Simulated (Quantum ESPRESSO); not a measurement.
# KCl (Fm-3m): thermal conductivity from displaced supercells, part 5 of 5

Wanted: κ(T) of KCl with its sensitivity to mesh, solver and scattering.

What experiment has found for this phase:
- thermal conductivity 7.1 W/m/K near room temperature (given in “Combining the AFLOW GIBBS and Elastic Libraries to efficiently and robustly screen thermo-mechanical properties of solids”, 2017, arXiv:1611.05714)
- thermal conductivity 7.1 W/m/K near room temperature (given in “Predicting the lattice thermal conductivity of solids by solving the Boltzmann transport equation: AFLOW - AAPL an automated, accurate and efficient framework”, 2017, arXiv:1611.05481)

Quantum ESPRESSO 7.5; DFT PBE, scalar-relativistic, plane waves, GBRV ultrasoft pseudopotentials.

So far, mean eps_inf: step 5 (Born charges and dielectric tensor) 2.32.

## (6) A displaced supercell

One atom (for the harmonic constants) or a pair of atoms (for the cubic ones) is moved by a few hundredths of an ångström; the forces on all atoms give a column of force constants. The threshold is tight because the forces are small.

System of this step: KCl. The cell holds 54 atoms: 27 K and 27 Cl. Its edges and angles: a = 13.370 Å, b = 13.370 Å, c = 13.370 Å, α = 60.0°, β = 60.0°, γ = 60.0°. It derives from KCl, repeated 3×3×3.

Contents of disp-00001.in:

```
 &control
    calculation='scf',
    prefix='x',
    outdir='./tmp',
    pseudo_dir='./pseudo',
    tprnfor=.true.,
    disk_io='none',
 /
 &system
    ibrav=0,
    nat=54,
    ntyp=2,
    ecutwfc=40.0,
    ecutrho=240.0,
    occupations='fixed',
    nbnd=218,
 /
 &electrons
    conv_thr=1.0d-11,
    mixing_beta=0.7,
    electron_maxstep=100,
 /
ATOMIC_SPECIES
 K      39.0983  K.upf
 Cl     35.4500  Cl.upf
CELL_PARAMETERS angstrom
     0.000000000    9.453959172    9.453959172
     9.453959172    0.000000000    9.453959172
     9.453959172    9.453959172    0.000000000
ATOMIC_POSITIONS crystal
 K      0.001495896   0.000000000   0.000000000
 K      0.333333333   0.000000000   0.000000000
 K      0.666666667   0.000000000   0.000000000
 K      0.000000000   0.333333333   0.000000000
 K      0.333333333   0.333333333   0.000000000
 K      0.666666667   0.333333333   0.000000000
 K      0.000000000   0.666666667   0.000000000
 K      0.333333333   0.666666667   0.000000000
 K      0.666666667   0.666666667   0.000000000
 K      0.000000000   0.000000000   0.333333333
 K      0.333333333   0.000000000   0.333333333
 K      0.666666667   0.000000000   0.333333333
 K      0.000000000   0.333333333   0.333333333
 K      0.333333333   0.333333333   0.333333333
 K      0.666666667   0.333333333   0.333333333
 K      0.000000000   0.666666667   0.333333333
 K      0.333333333   0.666666667   0.333333333
 K      0.666666667   0.666666667   0.333333333
 K      0.000000000   0.000000000   0.666666667
 K      0.333333333   0.000000000   0.666666667
 K      0.666666667   0.000000000   0.666666667
 K      0.000000000   0.333333333   0.666666667
 K      0.333333333   0.333333333   0.666666667
 K      0.666666667   0.333333333   0.666666667
 K      0.000000000   0.666666667   0.666666667
 K      0.333333333   0.666666667   0.666666667
 K      0.666666667   0.666666667   0.666666667
 Cl     0.166666667   0.166666667   0.166666667
 Cl     0.500000000   0.166666667   0.166666667
 Cl     0.833333333   0.166666667   0.166666667
 Cl     0.166666667   0.500000000   0.166666667
 Cl     0.500000000   0.500000000   0.166666667
 Cl     0.833333333   0.500000000   0.166666667
 Cl     0.166666667   0.833333333   0.166666667
 Cl     0.500000000   0.833333333   0.166666667
 Cl     0.833333333   0.833333333   0.166666667
 Cl     0.166666667   0.166666667   0.500000000
 Cl     0.500000000   0.166666667   0.500000000
 Cl     0.833333333   0.166666667   0.500000000
 Cl     0.166666667   0.500000000   0.500000000
 Cl     0.500000000   0.500000000   0.500000000
 Cl     0.833333333   0.500000000   0.500000000
 Cl     0.166666667   0.833333333   0.500000000
 Cl     0.500000000   0.833333333   0.500000000
 Cl     0.833333333   0.833333333   0.500000000
 Cl     0.166666667   0.166666667   0.833333333
 Cl     0.500000000   0.166666667   0.833333333
 Cl     0.833333333   0.166666667   0.833333333
 Cl     0.166666667   0.500000000   0.833333333
 Cl     0.500000000   0.500000000   0.833333333
 Cl     0.833333333   0.500000000   0.833333333
 Cl     0.166666667   0.833333333   0.833333333
 Cl     0.500000000   0.833333333   0.833333333
 Cl     0.833333333   0.833333333   0.833333333
K_POINTS automatic
 2 2 2 0 0 0
```

The run is started by

```sh
> OMP_NUM_THREADS=1 mpirun -n 4 pw.x -nk 4 -in disp-00001.in > disp-00001.out
```

Output:

```text
[banner, memory and clock lines left out]
Program PWSCF v.7.5

     Message from routine setup:
     using ibrav=0 with symmetry is DISCOURAGED, use correct ibrav instead

     G-vector sticks info

     bravais-lattice index     =            0
     lattice parameter (alat)  =      25.2655  a.u.
     unit-cell volume          =   11404.2772 (a.u.)^3
     number of atoms/cell      =           54
     number of atomic types    =            2
     number of electrons       =       432.00
     number of Kohn-Sham states=          218
     kinetic-energy cutoff     =      40.0000  Ry
     charge density cutoff     =     240.0000  Ry
     scf convergence threshold =      1.0E-11
     mixing beta               =       0.7000
     number of iterations used =            8  plain     mixing
     Exchange-correlation=  SLA  PW   PBX  PBC
                           (   1   4   3   4   0   0   0)

     celldm(1)=  25.265482  celldm(2)=   0.000000  celldm(3)=   0.000000
     celldm(4)=   0.000000  celldm(5)=   0.000000  celldm(6)=   0.000000

     crystal axes: (cart. coord. in units of alat)
               a(1) = (   0.000000   0.707107   0.707107 )
               a(2) = (   0.707107   0.000000   0.707107 )
               a(3) = (   0.707107   0.707107   0.000000 )

     reciprocal axes: (cart. coord. in units 2 pi/alat)
               b(1) = ( -0.707107  0.707107  0.707107 )
               b(2) = (  0.707107 -0.707107  0.707107 )
               b(3) = (  0.707107  0.707107 -0.707107 )

     PseudoPot. # 1 for K  read from file:
     ./pseudo/K.upf
     Pseudo is Ultrasoft + core correction, Zval =  9.0
     Using radial grid of  841 points,  6 beta functions with:
                l(1) =   0
                l(2) =   0
                l(3) =   1
                l(4) =   1
                l(5) =   2
                l(6) =   2
     Q(r) pseudized with  6 coefficients,  rinner =    1.500   1.500   1.500
                                                       1.500   1.500

     PseudoPot. # 2 for Cl read from file:
     ./pseudo/Cl.upf
     Pseudo is Ultrasoft + core correction, Zval =  7.0
     Using radial grid of  909 points,  6 beta functions with:
                l(1) =   0
                l(2) =   0
                l(3) =   1
                l(4) =   1
                l(5) =   2
                l(6) =   2
     Q(r) pseudized with  8 coefficients,  rinner =    1.300   1.300   1.300
                                                       1.300   1.300

     atomic species   valence    mass     pseudopotential
     K                 9.00    39.09830     K ( 1.00)
     Cl                7.00    35.45000     Cl( 1.00)

      4 Sym. Ops. (no inversion) found

   Cartesian axes

     site n.     atom                  positions (alat units)
         1        K      tau(   1) = (   0.0000000   0.0010578   0.0010578  )
         2        K      tau(   2) = (   0.0000000   0.2357023   0.2357023  )
         3        K      tau(   3) = (   0.0000000   0.4714045   0.4714045  )
         4        K      tau(   4) = (   0.2357023   0.0000000   0.2357023  )
         5        K      tau(   5) = (   0.2357023   0.2357023   0.4714045  )
         6        K      tau(   6) = (   0.2357023   0.4714045   0.7071068  )
         7        K      tau(   7) = (   0.4714045   0.0000000   0.4714045  )
         8        K      tau(   8) = (   0.4714045   0.2357023   0.7071068  )
         9        K      tau(   9) = (   0.4714045   0.4714045   0.9428090  )
        10        K      tau(  10) = (   0.2357023   0.2357023   0.0000000  )
        11        K      tau(  11) = (   0.2357023   0.4714045   0.2357023  )
        12        K      tau(  12) = (   0.2357023   0.7071068   0.4714045  )
        13        K      tau(  13) = (   0.4714045   0.2357023   0.2357023  )
        14        K      tau(  14) = (   0.4714045   0.4714045   0.4714045  )
        15        K      tau(  15) = (   0.4714045   0.7071068   0.7071068  )
        16        K      tau(  16) = (   0.7071068   0.2357023   0.4714045  )
[...]
20        K      tau(  20) = (   0.4714045   0.7071068   0.2357023  )
        21        K      tau(  21) = (   0.4714045   0.9428090   0.4714045  )
        22        K      tau(  22) = (   0.7071068   0.4714045   0.2357023  )
        23        K      tau(  23) = (   0.7071068   0.7071068   0.4714045  )
        24        K      tau(  24) = (   0.7071068   0.9428090   0.7071068  )
        25        K      tau(  25) = (   0.9428090   0.4714045   0.4714045  )
        26        K      tau(  26) = (   0.9428090   0.7071068   0.7071068  )
        27        K      tau(  27) = (   0.9428090   0.9428090   0.9428090  )
        28        Cl     tau(  28) = (   0.2357023   0.2357023   0.2357023  )
        29        Cl     tau(  29) = (   0.2357023   0.4714045   0.4714045  )
        30        Cl     tau(  30) = (   0.2357023   0.7071068   0.7071068  )
        31        Cl     tau(  31) = (   0.4714045   0.2357023   0.4714045  )
        32        Cl     tau(  32) = (   0.4714045   0.4714045   0.7071068  )
        33        Cl     tau(  33) = (   0.4714045   0.7071068   0.9428090  )
        34        Cl     tau(  34) = (   0.7071068   0.2357023   0.7071068  )
        35        Cl     tau(  35) = (   0.7071068   0.4714045   0.9428090  )
        36        Cl     tau(  36) = (   0.7071068   0.7071068   1.1785113  )
        37        Cl     tau(  37) = (   0.4714045   0.4714045   0.2357023  )
        38        Cl     tau(  38) = (   0.4714045   0.7071068   0.4714045  )
        39        Cl     tau(  39) = (   0.4714045   0.9428090   0.7071068  )
        40        Cl     tau(  40) = (   0.7071068   0.4714045   0.4714045  )
        41        Cl     tau(  41) = (   0.7071068   0.7071068   0.7071068  )
        42        Cl     tau(  42) = (   0.7071068   0.9428090   0.9428090  )
        43        Cl     tau(  43) = (   0.9428090   0.4714045   0.7071068  )
[...]
47        Cl     tau(  47) = (   0.7071068   0.9428090   0.4714045  )
        48        Cl     tau(  48) = (   0.7071068   1.1785113   0.7071068  )
        49        Cl     tau(  49) = (   0.9428090   0.7071068   0.4714045  )
        50        Cl     tau(  50) = (   0.9428090   0.9428090   0.7071068  )
        51        Cl     tau(  51) = (   0.9428090   1.1785113   0.9428090  )
        52        Cl     tau(  52) = (   1.1785113   0.7071068   0.7071068  )
        53        Cl     tau(  53) = (   1.1785113   0.9428090   0.9428090  )
        54        Cl     tau(  54) = (   1.1785113   1.1785113   1.1785113  )

     number of k points=     5
                       cart. coord. in units 2pi/alat
[...]
total energy              =   -2445.35767483 Ry
     estimated scf accuracy    <       0.00125463 Ry

     iteration #  7     ecut=    40.00 Ry     beta= 0.70
     Davidson diagonalization with overlap
     ethr =  2.90E-07,  avg # of iterations =  5.8

     negative rho (up, down):  3.922E-01 0.000E+00

     total energy              =   -2445.35845574 Ry
     estimated scf accuracy    <       0.00014092 Ry

     iteration #  8     ecut=    40.00 Ry     beta= 0.70
     Davidson diagonalization with overlap
     ethr =  3.26E-08,  avg # of iterations =  8.8

     negative rho (up, down):  3.919E-01 0.000E+00

     total energy              =   -2445.35856278 Ry
     estimated scf accuracy    <       0.00002902 Ry

     iteration #  9     ecut=    40.00 Ry     beta= 0.70
     Davidson diagonalization with overlap
     ethr =  6.72E-09,  avg # of iterations =  6.2

     negative rho (up, down):  3.913E-01 0.000E+00

     total energy              =   -2445.35857179 Ry
     estimated scf accuracy    <       0.00000288 Ry

     iteration # 10     ecut=    40.00 Ry     beta= 0.70
     Davidson diagonalization with overlap
     ethr =  6.67E-10,  avg # of iterations =  9.2

     negative rho (up, down):  3.913E-01 0.000E+00

     total energy              =   -2445.35857506 Ry
     estimated scf accuracy    <       0.00000004 Ry

     iteration # 11     ecut=    40.00 Ry     beta= 0.70
     Davidson diagonalization with overlap
     ethr =  8.12E-12,  avg # of iterations = 16.2

     negative rho (up, down):  3.913E-01 0.000E+00

     total energy              =   -2445.35857530 Ry
     estimated scf accuracy    <          7.1E-09 Ry

     iteration # 12     ecut=    40.00 Ry     beta= 0.70
     Davidson diagonalization with overlap
     ethr =  1.65E-12,  avg # of iterations =  6.0

     negative rho (up, down):  3.913E-01 0.000E+00

     total energy              =   -2445.35857529 Ry
     estimated scf accuracy    <       0.00000002 Ry

     iteration # 13     ecut=    40.00 Ry     beta= 0.70
     Davidson diagonalization with overlap
     ethr =  1.65E-12,  avg # of iterations =  2.0

     negative rho (up, down):  3.913E-01 0.000E+00

     total energy              =   -2445.35857529 Ry
     estimated scf accuracy    <          5.0E-09 Ry

     iteration # 14     ecut=    40.00 Ry     beta= 0.70
     Davidson diagonalization with overlap
     ethr =  1.16E-12,  avg # of iterations =  4.0

     negative rho (up, down):  3.913E-01 0.000E+00

     total energy              =   -2445.35857529 Ry
     estimated scf accuracy    <          1.2E-10 Ry

     iteration # 15     ecut=    40.00 Ry     beta= 0.70
     Davidson diagonalization with overlap
     ethr =  1.00E-13,  avg # of iterations =  6.2

     negative rho (up, down):  3.913E-01 0.000E+00

     total energy              =   -2445.35857529 Ry
     estimated scf accuracy    <          8.2E-11 Ry

     iteration # 16     ecut=    40.00 Ry     beta= 0.70
     Davidson diagonalization with overlap
     ethr =  1.00E-13,  avg # of iterations =  1.0

     negative rho (up, down):  3.913E-01 0.000E+00

     End of self-consistent calculation

          k = 0.0000 0.0000 0.0000 ( 48767 PWs)   bands (ev):

   -26.3470 -26.3413 -26.3404 -26.3397 -26.3394 -26.3393 -26.3386 -26.3382
   -26.3378 -26.3374 -26.3372 -26.3362 -26.3359 -26.3359 -26.3358 -26.3349
   -26.3348 -26.3347 -26.3340 -26.3338 -26.3332 -26.3330 -26.3328 -26.3325
   -26.3319 -26.3317 -26.3300 -11.3907 -11.3875 -11.3872 -11.3866 -11.3866
   -11.3866 -11.3858 -11.3831 -11.2998 -11.2973 -11.2941 -11.2936 -11.2935
   -11.2933 -11.2933 -11.2931 -11.2929 -11.2924 -11.2897 -11.2871 -11.2497
   -11.2496 -11.2480 -11.2479 -11.2466 -11.2455 -11.2433  -9.8987  -9.8984
    -9.8981  -9.8979  -9.8979  -9.8975  -9.8974  -9.8970  -9.8969  -9.8969
    -9.8966  -9.8962  -9.8408  -9.8407  -9.8406  -9.8405  -9.8402  -9.8400
    -9.8400  -9.8400  -9.8396  -9.8396  -9.8394  -9.8394  -9.8279  -9.8277
    -9.8273  -9.8271  -9.8271  -9.8269  -9.8268  -9.8266  -9.8265  -9.8264
    -9.8259  -9.8257  -9.8079  -9.8077  -9.8076  -9.8075  -9.8068  -9.8067
    -9.8065  -9.8064  -9.8064  -9.8064  -9.8063  -9.8062  -9.8055  -9.8054
    -9.8053  -9.8052  -9.7991  -9.7989  -9.7988  -9.7902  -9.7900  -9.7894
    -9.7893  -9.7888  -9.7886  -9.6928  -9.6927  -9.6924  -9.6924  -9.6922
    -9.6920  -9.6920  -9.6919  -9.6917  -9.6917  -9.6913  -9.6913  -9.6180
[...]
6.0404   7.8979

          k =-0.3536-0.3536 0.3536 ( 48774 PWs)   bands (ev):

[...]
6.6723   6.6723

          k =-0.7071 0.0000 0.0000 ( 48688 PWs)   bands (ev):

[...]
6.8076   6.8076

          k =-0.3536-0.3536-0.3536 ( 48774 PWs)   bands (ev):

[...]
6.6713   6.6733

          k = 0.0000-0.7071 0.0000 ( 48688 PWs)   bands (ev):

[...]
0.2537   0.2537   0.2546   0.2547   0.2998   0.3005   0.3006   0.3012
     0.4483   0.4490   0.4492   0.4499   0.4611   0.4629   0.4949   0.4960
     0.4967   0.4971   0.4971   0.4972   0.4982   0.4988   0.5113   0.5125
     0.5127   0.5137   0.5534   0.5544   0.5558   0.5558   0.5561   0.5564
     0.5581   0.5589   0.5665   0.5669   0.5686   0.5688   0.5689   0.5693
     0.5694   0.5702   0.5702   0.5706   0.5714   0.5715   0.5718   0.5735
     0.5740   0.5745   0.6461   0.6462   0.6592   0.6593   0.6605   0.6607
     0.7096   0.7106   0.7111   0.7124   0.7980   0.7980   0.7997   0.7997
     6.8070   6.8083

     highest occupied, lowest unoccupied level (ev):     0.8681    6.0404

!    total energy              =   -2445.35857529 Ry
     estimated scf accuracy    <          6.9E-12 Ry

     The total energy is the sum of the following terms:
     one-electron contribution =    -821.92409806 Ry
     hartree contribution      =     541.19944615 Ry
     xc contribution           =    -502.19252043 Ry
     ewald contribution        =   -1662.44140296 Ry

     convergence has been achieved in  16 iterations

     negative rho (up, down):  3.913E-01 0.000E+00

     Forces acting on atoms (cartesian axes, Ry/au):

     atom    1 type  1   force =    -0.00000000   -0.00106033   -0.00106033
     atom    2 type  1   force =    -0.00000000    0.00013397    0.00013397
     atom    3 type  1   force =     0.00000000    0.00012991    0.00012991
     atom    4 type  1   force =     0.00010202   -0.00002878    0.00003168
     atom    5 type  1   force =     0.00000044    0.00001996    0.00001934
     atom    6 type  1   force =    -0.00009923    0.00003022   -0.00002800
     atom    7 type  1   force =     0.00009923   -0.00002800    0.00003022
     atom    8 type  1   force =    -0.00010202    0.00003168   -0.00002878
     atom    9 type  1   force =    -0.00000044    0.00001934    0.00001996
     atom   10 type  1   force =     0.00010202    0.00003168   -0.00002878
     atom   11 type  1   force =     0.00000044    0.00001934    0.00001996
     atom   12 type  1   force =    -0.00009923   -0.00002800    0.00003022
     atom   13 type  1   force =     0.00002234   -0.00000307   -0.00000307
     atom   14 type  1   force =    -0.00002366   -0.00000375   -0.00000375
     atom   15 type  1   force =    -0.00000055    0.00000771    0.00000771
     atom   16 type  1   force =     0.00000000   -0.00006911   -0.00006954
[...]
atom   47 type  2   force =     0.00000000   -0.00004242   -0.00004679
     atom   48 type  2   force =     0.00000000    0.00030058    0.00007481
     atom   49 type  2   force =    -0.00002490    0.00000091   -0.00001979
     atom   50 type  2   force =     0.00002886   -0.00001567    0.00000083
     atom   51 type  2   force =    -0.00000116    0.00001852    0.00001617
     atom   52 type  2   force =     0.00000598    0.00007395    0.00007395
     atom   53 type  2   force =     0.00004686   -0.00002932   -0.00002932
     atom   54 type  2   force =    -0.00004377   -0.00002670   -0.00002670

     Total force =     0.001706     Total SCF correction =     0.000002
     Message from routine punch:
     Nothing written, as per user request (disk_io='none')
```

Run time: 67 min. Hardware: 4 MPI ranks of Arm Neoverse V1, shared host; 4.5 h of CPU time.

At this level the gap is 5.17 eV on the k-mesh of the self-consistent run, which can miss the band edges.

## (7) What came out

* κ at 300 K: not obtained

**Reading.** The third-order batch did not finish on sound settings.

[Logs are printed without paths, hosts, clocks, repeated set-up lines and the standing remarks that a program may print on its own settings, such as how far it seeks lower states.]

[Hosts, paths, dates, database ids (printed as entryN), source tags and the programs' standing remarks are cut or masked in the printed files.]

[A step with changed settings may run another functional than the one named; its input shows which.]

[Of the runs on displaced cells, only some may be shown.]
